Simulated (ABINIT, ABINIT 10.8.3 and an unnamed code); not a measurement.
## MgO (Periclase): one GW calculation in two programs

Aim: repeat a many-body step on MgO (Periclase) in a second program.

Program: ABINIT 10.8.3 and the unnamed code. Level of theory: PBE and many-body steps on it, plane waves. Results are calculated unless marked as measured.

The database entry behind the starting cell differs from later determinations by our own check (about 0.1 % long), so it need not match the best structure at ambient conditions.

### 1. The structure

It takes space group Fm-3m (No. 225, cubic). The conventional cell has a = 4.217 Å, b = 4.217 Å, c = 4.217 Å, α = 90.00°, β = 90.00°, γ = 90.00°. Mg has 6 O at 2.11 Å nearest. Nearest to O lie 6 Mg at 2.11 Å. Farther neighbours and most contacts between anions are not listed.

The cell and positions come from the Crystallography Open Database and are kept as given unless a step says otherwise.

### 2. Empty states on the mesh, 8×8×8 mesh, 356 bands

This step: ABINIT 10.8.3; DFT, PBE, plane waves, norm-conserving pseudopotentials.

The sums over transitions need many empty states on a uniform mesh; this step solves for them.

Input file run.abi:

```
acell 3*1.0 Angstrom
rprim 
  -0.000000000000 2.108500000000 2.108500000000
  2.108500000000 0.000000000000 2.108500000000
  2.108500000000 2.108500000000 0.000000000000
ntypat 2
znucl 12 8
natom 2
typat 1 2
xred 
  0.000000000000 0.000000000000 0.000000000000
  0.500000000000 0.500000000000 0.500000000000
pp_dirpath "pseudos"
pseudos "Mg.upf, O.upf"
ecut 38
ngkpt 8 8 8
nshiftk 1
shiftk 0 0 0
kptopt 1
chksymbreak 0
irdden 1
istwfk *1
nband 356
prtvol 0
optdriver 6
gwr_task "HDIAGO"
paral_kgb 0
occopt 1
indata_prefix "in"
outdata_prefix "out"
tmpdata_prefix "tmp"
```

On the command line:

```bash
OMP_NUM_THREADS=1 mpirun -n 8 abinit run.abi > log
```

The program printed:

```text
.Version 10.8.3 of ABINIT. v10.8.2 released Aug 2026.

 Symmetries : space group Fm -3 m (#225); Bravais cF (face-center cubic)
[... echo of the input left out ...]
== DATASET  1 ==================================================================
-   mpi_nproc: 8, omp_nthreads: 1 (-1 if OMP is not activated)

--- !DatasetInfo
iteration_state: {dtset: 1, }
dimensions: {natom: 2, nkpt: 29, mband: 356, nsppol: 1, nspinor: 1, nspden: 1, mpw: 1428, }
cutoff_energies: {ecut:  38.0, pawecutdg:  -1.0, }
[...]
Direct band gap semiconductor
 Fundamental gap:     4.733 (eV)
   VBM:     4.693 (eV) at k: [ 0.0000E+00,  0.0000E+00,  0.0000E+00]
   CBM:     9.426 (eV) at k: [ 0.0000E+00,  0.0000E+00,  0.0000E+00]
 Direct gap:         4.733 (eV) at k: [ 0.0000E+00,  0.0000E+00,  0.0000E+00]

== END DATASET(S) ==============================================================
================================================================================

 -outvars: echo values of variables after computation  --------
           etotal      0.0000000000E+00
            nband         356
             nkpt          29
          spgroup         225
 [... the other variables as echoed above ...]

 Calculation completed.
```

The job ended after 11 s (8 MPI ranks of Arm Neoverse V2, shared host; peak memory 1.6 GiB; 88 s of CPU time).

This step gave:

| Item | Value |
| --- | --- |
| gap | 4.733 eV |
| k of the valence top | 0, 0, 0 |
| k of the conduction bottom | 0, 0, 0 |
| least direct gap | 4.733 eV |
| k points computed | 29 |
| lowest point of the top converged band, above the valence top | 383.9659 eV |

On this mesh the gap is 4.733 eV.

The density comes from a self-consistent run that is not shown.

### 3. Screening, 8×8×8 mesh, 146 bands, screening to 283 eV

The RPA dielectric matrix is built and inverted for each q.

This step: RPA screening on PBE, plane waves, norm-conserving pseudopotentials.

Edit run.abi of step 2 so:

```diff
@@ -20,10 +20,11 @@
 chksymbreak 0
-irdden 1
 istwfk *1
-nband 356
-prtvol 0
-optdriver 6
-gwr_task "HDIAGO"
-paral_kgb 0
 occopt 1
+irdwfk 1
+optdriver 3
+nband 146
+ecuteps 10.4
+inclvkb 2
+awtr 1
+symchi 1
 indata_prefix "in"
```

The program printed:

```text
.Version 10.8.3 of ABINIT. v10.8.2 released Aug 2026.

 Symmetries : space group Fm -3 m (#225); Bravais cF (face-center cubic)
[... echo of the input left out ...]
== DATASET  1 ==================================================================
-   mpi_nproc: 8, omp_nthreads: 1 (-1 if OMP is not activated)

--- !DatasetInfo
iteration_state: {dtset: 1, }
dimensions: {natom: 2, nkpt: 29, mband: 146, nsppol: 1, nspinor: 1, nspden: 1, mpw: 1428, }
cutoff_energies: {ecut:  38.0, pawecutdg:  -1.0, }
electrons: {nelect:   1.60000000E+01, charge:   0.00000000E+00, occopt:   1.00000000E+00, tsmear:   1.00000000E-02, }

 SCREENING: Calculation of the susceptibility and dielectric matrices

 Based on a program developped by R.W. Godby, V. Olevano, G. Onida, and L. Reining.
 Incorporated in ABINIT by V. Olevano, G.-M. Rignanese, and M. Torrent.
.Using double precision arithmetic ; gwpc =  8

[... cell and pseudopotentials left out ...]
--------------------------------------------------------------------------------

 ==== K-mesh for the wavefunctions ====
 Number of points in the irreducible wedge :    29
[... list of points left out ...]
 Together with 48 symmetry operations and time-reversal symmetry
 yields   512 points in the full Brillouin Zone.

 ==== Q-mesh for the screening function ====
 Number of points in the irreducible wedge :    29
[... list of points left out ...]
 Together with 48 symmetry operations and time-reversal symmetry
 yields   512 points in the full Brillouin Zone.

 setmesh: FFT mesh size selected  =    24x   24x   24
          total number of points  =        13824

 vcoul_init : cutoff-mode = AUXILIARY_FUNCTION
 q-points for optical limit:   1
     1)      0.000010    0.000020    0.000030

- screening: taking advantage of time-reversal symmetry
- Maximum band index for partially occupied states nbvw = 8
- Remaining bands to be divided among processors   nbcw = 138
- Number of bands treated by each node ~17

 Number of electrons calculated from density =   16.0000; Expected =   16.0000
 average of density, n =  0.126466
 r_s =    1.2359
 omega_plasma =   34.3038 [eV]

 calculating chi0 at frequencies [eV] :
  1    0.000000E+00    0.000000E+00
  2    0.000000E+00    3.430377E+01

--------------------------------------------------------------------------------
  q-point number  1        q = ( 0.000000, 0.000000, 0.000000) [r.l.u.]
--------------------------------------------------------------------------------
[... chi0 elements left out ...]
 For q-point:  0.000010 0.000020 0.000030
  dielectric constant =   3.0222
  dielectric constant without local fields =   3.2442

  Average fulfillment of the sum rule on Im[epsilon] for q-point    1 :     83.43  [%]
[... wings left out ...]
  q-point number  2        q = ( 0.125000, 0.000000, 0.000000) [r.l.u.]
--------------------------------------------------------------------------------
[... chi0 elements left out ...]
  Average fulfillment of the sum rule on Im[epsilon] for q-point    2 :     95.97  [%]

 [... 27 further q-points ...]
```

Wall time 3.7 min (8 MPI ranks); peak memory 2.5 GiB; 29 min of CPU time.

This step gave:

| Item | Value |
| --- | --- |
| ε∞ with local fields, on this mesh, along the program's q direction | 3.022 |
| the same without local fields | 3.244 |
| plasma frequency | 34.30 eV |
| plane waves in the screening matrix | 181 |

Local fields lower ε∞ by 7 %.

### 4. ABINIT, norm-conserving, Godby-Needs plasmon pole

The self-energy is evaluated for the states that the input lists, and the levels follow from it, in one-shot runs by the linearised quasiparticle equation.

This step: G0W0 on PBE, plane waves, norm-conserving pseudopotentials.

Edit run.abi of step 3 so:

```diff
@@ -23,8 +23,15 @@
 irdwfk 1
-optdriver 3
+optdriver 4
 nband 146
+gwcalctyp 0
+ecutsigx 38
+symsigma 1
+nkptgw 1
+kptgw 
+  0.0000000000 0.0000000000 0.0000000000
+bdgw 
+  6 12
 ecuteps 10.4
-inclvkb 2
-awtr 1
-symchi 1
+irdscr 1
+ppmodel 1
 indata_prefix "in"
```

The program printed:

```text
.Version 10.8.3 of ABINIT. v10.8.2 released Aug 2026.

 Symmetries : space group Fm -3 m (#225); Bravais cF (face-center cubic)
[... echo of the input left out ...]
== DATASET  1 ==================================================================
-   mpi_nproc: 8, omp_nthreads: 1 (-1 if OMP is not activated)

--- !DatasetInfo
iteration_state: {dtset: 1, }
dimensions: {natom: 2, nkpt: 29, mband: 146, nsppol: 1, nspinor: 1, nspden: 1, mpw: 1428, }
cutoff_energies: {ecut:  38.0, pawecutdg:  -1.0, }
electrons: {nelect:   1.60000000E+01, charge:   0.00000000E+00, occopt:   1.00000000E+00, tsmear:   1.00000000E-02, }

 SIGMA: Calculation of the GW corrections

 Based on a program developped by R.W. Godby, V. Olevano, G. Onida, and L. Reining.
 Incorporated in ABINIT by V. Olevano, G.-M. Rignanese, and M. Torrent.
.Using double precision arithmetic ; gwpc =  8

[... cell and pseudopotentials left out ...]
--------------------------------------------------------------------------------

 ==== K-mesh for the wavefunctions ====
 Number of points in the irreducible wedge :    29
[... list of points left out ...]
 Together with 48 symmetry operations and time-reversal symmetry
 yields   512 points in the full Brillouin Zone.

 ==== Q-mesh for screening function ====
 Number of points in the irreducible wedge :    29
[... list of points left out ...]
 Together with 48 symmetry operations and time-reversal symmetry
 yields   512 points in the full Brillouin Zone.

 vcoul_init : cutoff-mode = AUXILIARY_FUNCTION
 q-points for optical limit:   1
     1)      0.000010    0.000020    0.000030
 setmesh: FFT mesh size selected  =    32x   32x   32
          total number of points  =        32768

 Number of electrons calculated from density =   16.0000; Expected =   16.0000
 average of density, n =  0.126466
 r_s =    1.2359
 omega_plasma =   34.3038 [eV]

 === KS Band Gaps ===
  >>>> For spin  1
   Minimum direct gap =   4.7331 [eV], located at k-point      :   0.0000  0.0000  0.0000
   Fundamental gap    =   4.7331 [eV], Top of valence bands at :   0.0000  0.0000  0.0000
                                       Bottom of conduction at :   0.0000  0.0000  0.0000
 SIGMA fundamental parameters:
 PLASMON POLE MODEL  1
 number of plane-waves for SigmaX                 1411
 number of plane-waves for SigmaC and W            181
 number of plane-waves for wavefunctions          1411
 number of bands                                   146
 number of independent spin polarizations            1
 number of spinorial components                      1
 number of k-points in IBZ                          29
 number of q-points in IBZ                          29
 number of symmetry operations                      48
 number of k-points in BZ                          512
 number of q-points in BZ                          512
 number of frequencies for dSigma/dE                 9
 frequency step for dSigma/dE [eV]                0.25
 number of omega for Sigma on real axis              0
 max omega for Sigma on real axis  [eV]           0.00
 zcut for avoiding poles [eV]                     0.10

 EPSILON^-1 parameters (SCR file):
 dimension of the eps^-1 matrix on file            181
 dimension of the eps^-1 matrix used               181
 number of plane-waves for wavefunctions          1411
 number of bands                                   146
 number of q-points in IBZ                          29
 number of frequencies                               2
 number of real frequencies                          1
 number of imag frequencies                          1

 matrix elements of self-energy operator (all in [eV])

 Perturbative Calculation

--- !SelfEnergy_ee
iteration_state: {dtset: 1, }
kpoint     : [   0.000,    0.000,    0.000, ]
spin       : 1
KS_gap     :    4.733
QP_gap     :    7.046
Delta_QP_KS:    2.313
data: !SigmaeeData |
     Band     E0 <VxcDFT>   SigX SigC(E0)      Z dSigC/dE  Sig(E)    E-E0       E
        6   4.693 -20.107 -25.563   3.620   0.806  -0.241 -21.587  -1.480   3.214
        7   4.693 -20.107 -25.563   3.620   0.806  -0.241 -21.587  -1.480   3.214
        8   4.693 -20.107 -25.563   3.620   0.806  -0.241 -21.587  -1.480   3.214
        9   9.426 -13.453  -8.932  -3.546   0.854  -0.171 -12.620   0.833  10.260
       10  20.632  -9.568  -3.684  -4.665   0.862  -0.160  -8.518   1.051  21.683
       11  20.632  -9.568  -3.684  -4.665   0.862  -0.160  -8.518   1.051  21.683
       12  20.632  -9.568  -3.684  -4.665   0.862  -0.160  -8.518   1.051  21.683

== END DATASET(S) ==============================================================
================================================================================

 -outvars: echo values of variables after computation  --------
           etotal      0.0000000000E+00
            nband         146
             nkpt          29
          spgroup         225
 [... the other variables as echoed above ...]

 Calculation completed.
```

Elapsed: 7.3 s, on 8 MPI ranks; peak memory 2 GiB; 57 s of CPU time.

This step gave:

| Property | Result |
| --- | --- |
| G0W0 gap on the points computed | 7.046 eV |
| starting gap on the mesh | 4.733 eV |
| k of the valence top | 0, 0, 0 |
| k of the conduction bottom | 0, 0, 0 |
| Z at the valence top | 0.806 |
| Z at the conduction bottom | 0.854 |
| least direct G0W0 gap on the computed points | 7.046 eV |

The gap on the mesh goes from 4.73 eV to 7.05 eV, a correction of +2.31 eV.

(Continued in part 2 of 2.)

[Paths, hosts, dates, memory and timing lines, banners, echoed tables and standing remarks are left out of the program output.]

[Logs are printed without paths, hosts, clocks, repeated set-up lines and the standing remarks that a program may print on its own settings, such as how far it seeks lower states.]

[Runs of the session that timed out or met a known fault of the program may be left out.]

[Hosts, paths, dates, database ids (printed as entryN), source tags and the programs' standing remarks are cut or masked in the printed files.]

[G0W0 gaps are taken among the corrected bands and points alone; a level outside them can change the order at an edge.]

[Where the unnamed code stands beside ABINIT at settings called matched, ABINIT's density can come from a denser mesh and the files from another edition; pairs whose starting gaps differed by over 0.03 eV were left out, so agreement reads better than it is.]
